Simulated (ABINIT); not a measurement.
# MoS2 (P6_3/mmc): a self-consistent loop beyond G0W0, cycle by cycle

How far does self-consistency move the gap of MoS2 (P6_3/mmc)?

Method: PBE and many-body steps on it, plane waves, in ABINIT 10.8.3.

The database entry behind the starting cell differs from later determinations by our own check (about 0.3 % long), so it need not match the best structure at ambient conditions.

## (1) Starting point

Symmetry: P6_3/mmc, No. 194, hexagonal system. Conventional cell: a = 3.169 Å, b = 3.169 Å, c = 12.324 Å, α = 90.00°, β = 90.00°, γ = 120.00°. Nearest to Mo lie 6 S at 2.41 Å. Nearest to S lie 3 Mo at 2.41 Å. Farther neighbours and most contacts between anions are not listed.

The cell and positions come from the Crystallography Open Database and are kept as given unless a step says otherwise.

## (2) Empty states on the mesh, 3×3×1 mesh, 116 bands

This step: ABINIT 10.8.3; DFT, PBE, plane waves, norm-conserving pseudopotentials.

The sums over transitions need many empty states on a uniform mesh; this step solves for them.

Input file run.abi:

```
acell 3*1.0 Angstrom
rprim 
  3.169000000004 -0.000000000001 0.000000000000
  -1.584500000001 2.744434504597 0.000000000000
  0.000000000000 0.000000000000 12.324000000000
ntypat 2
znucl 42 16
natom 6
typat 1 1 2 2 2 2
xred 
  0.333333333333 0.666666666667 0.250000000000
  0.666666666667 0.333333333333 0.750000000000
  0.333333333333 0.666666666667 0.623000000000
  0.666666666667 0.333333333333 0.123000000000
  0.333333333333 0.666666666667 0.877000000000
  0.666666666667 0.333333333333 0.377000000000
pp_dirpath "pseudos"
pseudos "Mo.upf, S.upf"
ecut 36
ngkpt 3 3 1
nshiftk 1
shiftk 0 0 0
kptopt 1
chksymbreak 0
iscf -2
irdden 1
istwfk *1
nband 116
nbdbuf 10
tolwfr 1e-09
nstep 60
prtvol 0
indata_prefix "in"
outdata_prefix "out"
tmpdata_prefix "tmp"
```

Command:

```bash
OMP_NUM_THREADS=2 mpirun -n 3 abinit run.abi > log
```

Numbers of over 12 decimals in the logs are rounded to 6 here.

The program printed:

```text
.Version 10.8.3 of ABINIT. v10.8.2 released Aug 2026.

 Symmetries : space group P6_3/m m c (#194); Bravais hP (primitive hexag.)
[... echo of the input left out ...]
== DATASET  1 ==================================================================
-   mpi_nproc: 3, omp_nthreads: 2 (-1 if OMP is not activated)

--- !DatasetInfo
iteration_state: {dtset: 1, }
dimensions: {natom: 6, nkpt: 3, mband: 116, nsppol: 1, nspinor: 1, nspden: 1, mpw: 7476, }
cutoff_energies: {ecut:  36.0, pawecutdg:  -1.0, }
[...]
1.58536    1.59054    1.59666    1.61447    1.61447    1.61766    1.61766    1.65662
   1.65675    1.67831    1.69809    1.69809    1.70997    1.74976    1.74976    1.81118
   1.84363    1.84369    1.84641    1.84838
 prteigrs : prtvol=0 or 1, do not print more k-points.

== END DATASET(S) ==============================================================
================================================================================

 -outvars: echo values of variables after computation  --------
            nband         116
             nkpt           3
          spgroup         194
 [... the other variables as echoed above ...]

 Calculation completed.
```

Run time: 35 s. Hardware: 3 MPI ranks of Arm Neoverse N1, shared host; peak memory 0.3 GiB.

Numbers from this step:

```
gap                                                           : 1.052 eV
k of the valence top                                          : 0, 0, 0
k of the conduction bottom                                    : 0.3333, 0.3333, 0
least direct gap                                              : 1.654 eV
k points computed                                             : 3
lowest point of the top converged band, above the valence top : 37.23 eV
```

On this mesh the gap is 1.052 eV.

The density comes from a self-consistent run that is not shown.

## (3) Screening, 3×3×1 mesh, 106 bands, screening to 108.8 eV

The RPA dielectric matrix is built and inverted for each q.

This step: RPA screening on PBE, plane waves, norm-conserving pseudopotentials.

run.abi: that of step 2 with these lines changed.

```diff
@@ -24,10 +24,11 @@
 chksymbreak 0
-iscf -2
-irdden 1
 istwfk *1
-nband 116
-nbdbuf 10
-tolwfr 1e-09
-nstep 60
-prtvol 0
+occopt 1
+irdwfk 1
+optdriver 3
+nband 106
+ecuteps 4
+inclvkb 2
+awtr 1
+symchi 1
 indata_prefix "in"
```

Command:

```bash
OMP_NUM_THREADS=1 mpirun -n 8 abinit run.abi > log
```

The program printed:

```text
.Version 10.8.3 of ABINIT. v10.8.2 released Aug 2026.

 Symmetries : space group P6_3/m m c (#194); Bravais hP (primitive hexag.)
[... echo of the input left out ...]
== DATASET  1 ==================================================================
-   mpi_nproc: 8, omp_nthreads: 1 (-1 if OMP is not activated)

--- !DatasetInfo
iteration_state: {dtset: 1, }
dimensions: {natom: 6, nkpt: 3, mband: 106, nsppol: 1, nspinor: 1, nspden: 1, mpw: 7476, }
cutoff_energies: {ecut:  36.0, pawecutdg:  -1.0, }
electrons: {nelect:   5.20000000E+01, charge:   0.00000000E+00, occopt:   1.00000000E+00, tsmear:   1.00000000E-02, }

 SCREENING: Calculation of the susceptibility and dielectric matrices

 Based on a program developped by R.W. Godby, V. Olevano, G. Onida, and L. Reining.
 Incorporated in ABINIT by V. Olevano, G.-M. Rignanese, and M. Torrent.
.Using double precision arithmetic ; gwpc =  8

[... cell and pseudopotentials left out ...]
--------------------------------------------------------------------------------

 ==== K-mesh for the wavefunctions ====
 Number of points in the irreducible wedge :     3
[... list of points left out ...]
 Together with 24 symmetry operations and time-reversal symmetry
 yields     9 points in the full Brillouin Zone.

 ==== Q-mesh for the screening function ====
 Number of points in the irreducible wedge :     3
[... list of points left out ...]
 Together with 24 symmetry operations and time-reversal symmetry
 yields     9 points in the full Brillouin Zone.

 setmesh: FFT mesh size selected  =    20x   20x   90
          total number of points  =        36000

 vcoul_init : cutoff-mode = AUXILIARY_FUNCTION
 q-points for optical limit:   1
     1)      0.000010    0.000020    0.000030

- screening: taking advantage of time-reversal symmetry
- Maximum band index for partially occupied states nbvw = 26
- Remaining bands to be divided among processors   nbcw = 80
- Number of bands treated by each node ~10

 Number of electrons calculated from density =   52.0000; Expected =   52.0000
 average of density, n =  0.071892
 r_s =    1.4919
 omega_plasma =   25.8640 [eV]

 calculating chi0 at frequencies [eV] :
  1    0.000000E+00    0.000000E+00
  2    0.000000E+00    2.586399E+01

--------------------------------------------------------------------------------
  q-point number  1        q = ( 0.000000, 0.000000, 0.000000) [r.l.u.]
--------------------------------------------------------------------------------
[... chi0 elements left out ...]
 For q-point:  0.000010 0.000020 0.000030
  dielectric constant =  17.3458
  dielectric constant without local fields =  19.5360

  Average fulfillment of the sum rule on Im[epsilon] for q-point    1 :     69.56  [%]
[... wings left out ...]
  q-point number  2        q = ( 0.333333, 0.000000, 0.000000) [r.l.u.]
--------------------------------------------------------------------------------
[... chi0 elements left out ...]
  Average fulfillment of the sum rule on Im[epsilon] for q-point    2 :     64.95  [%]

 [... 1 further q-points ...]
```

Elapsed: 21 s, on 8 MPI ranks; peak memory 1.6 GiB.

Numbers from this step:

- ε∞ with local fields, on this mesh, along the program's q direction: 17.35
- the same without local fields: 19.54
- plasma frequency: 25.86 eV
- plane waves in the screening matrix: 291

Local fields lower ε∞ by 11 %. On a Γ-centred mesh this coarse the value itself is usually too large, while a short band sum pulls it down.

## (4) G0W0

The self-energy is evaluated for the states that the input lists, and the levels follow from it, in one-shot runs by the linearised quasiparticle equation.

This step: G0W0 on PBE, plane waves, norm-conserving pseudopotentials.

run.abi: that of step 3 with these lines changed.

```diff
@@ -27,8 +27,17 @@
 irdwfk 1
-optdriver 3
+optdriver 4
 nband 106
+gwcalctyp 0
+ecutsigx 36
+symsigma 1
+nkptgw 2
+kptgw 
+  0.0000000000 0.0000000000 0.0000000000
+  0.3333333333 0.3333333333 0.0000000000
+bdgw 
+  25 28
+  25 28
 ecuteps 4
-inclvkb 2
-awtr 1
-symchi 1
+irdscr 1
+ppmodel 1
 indata_prefix "in"
```

The program printed:

```text
.Version 10.8.3 of ABINIT. v10.8.2 released Aug 2026.

 Symmetries : space group P6_3/m m c (#194); Bravais hP (primitive hexag.)
[... echo of the input left out ...]
== DATASET  1 ==================================================================
-   mpi_nproc: 8, omp_nthreads: 1 (-1 if OMP is not activated)

--- !DatasetInfo
iteration_state: {dtset: 1, }
dimensions: {natom: 6, nkpt: 3, mband: 106, nsppol: 1, nspinor: 1, nspden: 1, mpw: 7476, }
cutoff_energies: {ecut:  36.0, pawecutdg:  -1.0, }
electrons: {nelect:   5.20000000E+01, charge:   0.00000000E+00, occopt:   1.00000000E+00, tsmear:   1.00000000E-02, }

 SIGMA: Calculation of the GW corrections

 Based on a program developped by R.W. Godby, V. Olevano, G. Onida, and L. Reining.
 Incorporated in ABINIT by V. Olevano, G.-M. Rignanese, and M. Torrent.
.Using double precision arithmetic ; gwpc =  8

[... cell and pseudopotentials left out ...]
--------------------------------------------------------------------------------

 ==== K-mesh for the wavefunctions ====
 Number of points in the irreducible wedge :     3
[... list of points left out ...]
 Together with 24 symmetry operations and time-reversal symmetry
 yields     9 points in the full Brillouin Zone.

 ==== Q-mesh for screening function ====
 Number of points in the irreducible wedge :     3
[... list of points left out ...]
 Together with 24 symmetry operations and time-reversal symmetry
 yields     9 points in the full Brillouin Zone.

 vcoul_init : cutoff-mode = AUXILIARY_FUNCTION
 q-points for optical limit:   1
     1)      0.000010    0.000020    0.000030
 setmesh: FFT mesh size selected  =    32x   32x  128
          total number of points  =       131072

 Number of electrons calculated from density =   52.0000; Expected =   52.0000
 average of density, n =  0.071892
 r_s =    1.4919
 omega_plasma =   25.8640 [eV]

 === KS Band Gaps ===
  >>>> For spin  1
   Minimum direct gap =   1.6539 [eV], located at k-point      :   0.3333  0.3333  0.0000
   Fundamental gap    =   1.0518 [eV], Top of valence bands at :   0.0000  0.0000  0.0000
                                       Bottom of conduction at :   0.3333  0.3333  0.0000
 SIGMA fundamental parameters:
 PLASMON POLE MODEL  1
 number of plane-waves for SigmaX                 7437
 number of plane-waves for SigmaC and W            291
 number of plane-waves for wavefunctions          7437
 number of bands                                   106
 number of independent spin polarizations            1
 number of spinorial components                      1
 number of k-points in IBZ                           3
 number of q-points in IBZ                           3
 number of symmetry operations                      24
 number of k-points in BZ                            9
 number of q-points in BZ                            9
 number of frequencies for dSigma/dE                 9
 frequency step for dSigma/dE [eV]                0.25
 number of omega for Sigma on real axis              0
 max omega for Sigma on real axis  [eV]           0.00
 zcut for avoiding poles [eV]                     0.10

 EPSILON^-1 parameters (SCR file):
 dimension of the eps^-1 matrix on file            291
 dimension of the eps^-1 matrix used               291
 number of plane-waves for wavefunctions          7437
 number of bands                                   106
 number of q-points in IBZ                           3
 number of frequencies                               2
 number of real frequencies                          1
 number of imag frequencies                          1

 matrix elements of self-energy operator (all in [eV])

 Perturbative Calculation

--- !SelfEnergy_ee
iteration_state: {dtset: 1, }
kpoint     : [   0.000,    0.000,    0.000, ]
spin       : 1
KS_gap     :    2.100
QP_gap     :    2.580
Delta_QP_KS:    0.480
data: !SigmaeeData |
     Band     E0 <VxcDFT>   SigX SigC(E0)      Z dSigC/dE  Sig(E)    E-E0       E
       25   7.290 -15.395 -16.765   1.757   0.777  -0.287 -15.094   0.301   7.591
       26   8.434 -16.370 -17.413   1.566   0.774  -0.292 -15.966   0.404   8.839
       27  10.534 -15.683 -10.950  -3.596   0.778  -0.285 -14.798   0.884  11.418
       28  10.534 -15.683 -10.950  -3.596   0.778  -0.285 -14.798   0.884  11.418

--- !SelfEnergy_ee
iteration_state: {dtset: 1, }
kpoint     : [   0.333,    0.333,    0.000, ]
spin       : 1
KS_gap     :    1.654
QP_gap     :    2.306
Delta_QP_KS:    0.652
data: !SigmaeeData |
     Band     E0 <VxcDFT>   SigX SigC(E0)      Z dSigC/dE  Sig(E)    E-E0       E
       25   7.670 -16.196 -17.477   1.792   0.776  -0.288 -15.800   0.397   8.067
       26   7.832 -16.549 -17.783   1.793   0.775  -0.290 -16.116   0.433   8.265
       27   9.486 -17.601 -12.714  -3.484   0.773  -0.293 -16.516   1.085  10.572
       28   9.486 -17.601 -12.714  -3.484   0.773  -0.293 -16.516   1.085  10.572

== END DATASET(S) ==============================================================
================================================================================

 -outvars: echo values of variables after computation  --------
           etotal      0.0000000000E+00
            nband         106
             nkpt           3
          spgroup         194
 [... the other variables as echoed above ...]

 Calculation completed.
```

It took 9.8 s on 8 MPI ranks; peak memory 1.1 GiB.

Numbers from this step:

* G0W0 gap on the points computed: 1.733 eV
* starting gap on the mesh: 1.052 eV
* k of the valence top: 0, 0, 0
* k of the conduction bottom: 0.3333, 0.3333, 0
* Z at the valence top: 0.774
* Z at the conduction bottom: 0.773
* least direct G0W0 gap on the computed points: 2.307 eV

The gap on the mesh goes from 1.05 eV to 1.73 eV, a correction of +0.68 eV.

## (5) QSGW, cycle 1

This step: QSGW on PBE, plane waves, norm-conserving pseudopotentials.

run.abi: that of step 4 with these lines changed.

```diff
@@ -29,12 +29,14 @@
 nband 106
-gwcalctyp 0
+gwcalctyp 28
 ecutsigx 36
-symsigma 1
-nkptgw 2
+symsigma 0
+nkptgw 3
 kptgw 
   0.0000000000 0.0000000000 0.0000000000
+  0.3333333333 0.0000000000 0.0000000000
   0.3333333333 0.3333333333 0.0000000000
 bdgw 
-  25 28
-  25 28
+  13 34
+  13 34
+  13 34
 ecuteps 4
@@ -42,2 +44,3 @@
 ppmodel 1
+rhoqpmix 0.3
 indata_prefix "in"
```

The program printed:

```text
.Version 10.8.3 of ABINIT. v10.8.2 released Aug 2026.

 Symmetries : space group P6_3/m m c (#194); Bravais hP (primitive hexag.)
[... echo of the input left out ...]
== DATASET  1 ==================================================================
-   mpi_nproc: 8, omp_nthreads: 1 (-1 if OMP is not activated)

--- !DatasetInfo
iteration_state: {dtset: 1, }
dimensions: {natom: 6, nkpt: 3, mband: 106, nsppol: 1, nspinor: 1, nspden: 1, mpw: 7476, }
cutoff_energies: {ecut:  36.0, pawecutdg:  -1.0, }
electrons: {nelect:   5.20000000E+01, charge:   0.00000000E+00, occopt:   1.00000000E+00, tsmear:   1.00000000E-02, }

 SIGMA: Calculation of the GW corrections

 Based on a program developped by R.W. Godby, V. Olevano, G. Onida, and L. Reining.
 Incorporated in ABINIT by V. Olevano, G.-M. Rignanese, and M. Torrent.
.Using double precision arithmetic ; gwpc =  8

[... cell and pseudopotentials left out ...]
--------------------------------------------------------------------------------

 ==== K-mesh for the wavefunctions ====
 Number of points in the irreducible wedge :     3
[... list of points left out ...]
 Together with 24 symmetry operations and time-reversal symmetry
 yields     9 points in the full Brillouin Zone.

 ==== Q-mesh for screening function ====
 Number of points in the irreducible wedge :     3
[... list of points left out ...]
 Together with 24 symmetry operations and time-reversal symmetry
 yields     9 points in the full Brillouin Zone.

 vcoul_init : cutoff-mode = AUXILIARY_FUNCTION
 q-points for optical limit:   1
     1)      0.000010    0.000020    0.000030
 setmesh: FFT mesh size selected  =    32x   32x  128
          total number of points  =       131072

 Number of electrons calculated from density =   52.0000; Expected =   52.0000
[...]
--- !SelfEnergy_ee
iteration_state: {dtset: 1, }
kpoint     : [   0.333,    0.000,    0.000, ]
spin       : 1
KS_gap     :    2.933
QP_gap     :    3.721
Delta_QP_KS:    0.788
data: !SigmaeeData |
     Band     E_DFT   <VxcDFT>   E(N-1)  <Hhartree>   SigX  SigC[E(N-1)]    Z     dSigC/dE  Sig[E(N)]  DeltaE  E(N)_pert E(N)_diago
[...]
--- !SelfEnergy_ee
iteration_state: {dtset: 1, }
kpoint     : [   0.333,    0.333,    0.000, ]
spin       : 1
KS_gap     :    1.654
QP_gap     :    2.499
Delta_QP_KS:    0.845
data: !SigmaeeData |
     Band     E_DFT   <VxcDFT>   E(N-1)  <Hhartree>   SigX  SigC[E(N-1)]    Z     dSigC/dE  Sig[E(N)]  DeltaE  E(N)_pert E(N)_diago
[...]
33    12.655   -17.759    12.655    30.414   -11.665    -4.591     1.000     0.000   -16.256     1.504    14.159    14.188
       34    12.655   -17.759    12.655    30.414   -11.665    -4.591     1.000     0.000   -16.255     1.504    14.159    14.188

 New Fermi energy :        3.651858E-01 Ha ,    9.937213E+00 eV

 === QP Band Gaps ===
  >>>> For spin  1
   Minimum direct gap =   2.5016 [eV], located at k-point      :   0.3333  0.3333  0.0000
   Fundamental gap    =   1.9220 [eV], Top of valence bands at :   0.0000  0.0000  0.0000
                                       Bottom of conduction at :   0.3333  0.3333  0.0000

 writing QP data on file : out_QPS

 Convergence of QP corrections
 >>>>> For spin  1 <<<<<
.  kptgw no:  1; Maximum DeltaE = (   0.299   0.000) for band index: 16
.  kptgw no:  2; Maximum DeltaE = (   0.093   0.000) for band index: 22
.  kptgw no:  3; Maximum DeltaE = (  -0.269  -0.000) for band index: 22

== END DATASET(S) ==============================================================
================================================================================

 -outvars: echo values of variables after computation  --------
           etotal      0.0000000000E+00
            nband         106
             nkpt           3
          spgroup         194
 [... the other variables as echoed above ...]

 Calculation completed.
```

The job ended after 41 s (8 MPI ranks; peak memory 2.5 GiB).

Numbers from this step:

| Quantity | Value |
| --- | --- |
| quasiparticle gap on the points computed | 1.922 eV |
| gap of the density functional on the mesh | 1.052 eV |
| k of the valence top | 0, 0, 0 |
| k of the conduction bottom | 0.3333, 0.3333, 0 |
| Z at the valence top | 1 |
| Z at the conduction bottom | 1 |
| least direct quasiparticle gap on the computed points | 2.501 eV |

Against G0W0 in ABINIT (3×3×1 mesh, 106 bands, screening to 108.8 eV, Godby-Needs plasmon pole), the gap moves by +0.189 eV.

[end of part 1 of 4]

[Paths, hosts, dates, memory and timing lines, banners, echoed tables and standing remarks are left out of the program output.]

[Logs are printed without paths, hosts, clocks, repeated set-up lines and the standing remarks that a program may print on its own settings, such as how far it seeks lower states.]

[Runs of the session that timed out or met a known fault of the program may be left out.]

[Hosts, paths, dates, database ids (printed as entryN), source tags and the programs' standing remarks are cut or masked in the printed files.]

[G0W0 gaps are taken among the corrected bands and points alone; a level outside them can change the order at an edge.]

[Where the unnamed code stands beside ABINIT at settings called matched, ABINIT's density can come from a denser mesh and the files from another edition; pairs whose starting gaps differed by over 0.03 eV were left out, so agreement reads better than it is.]
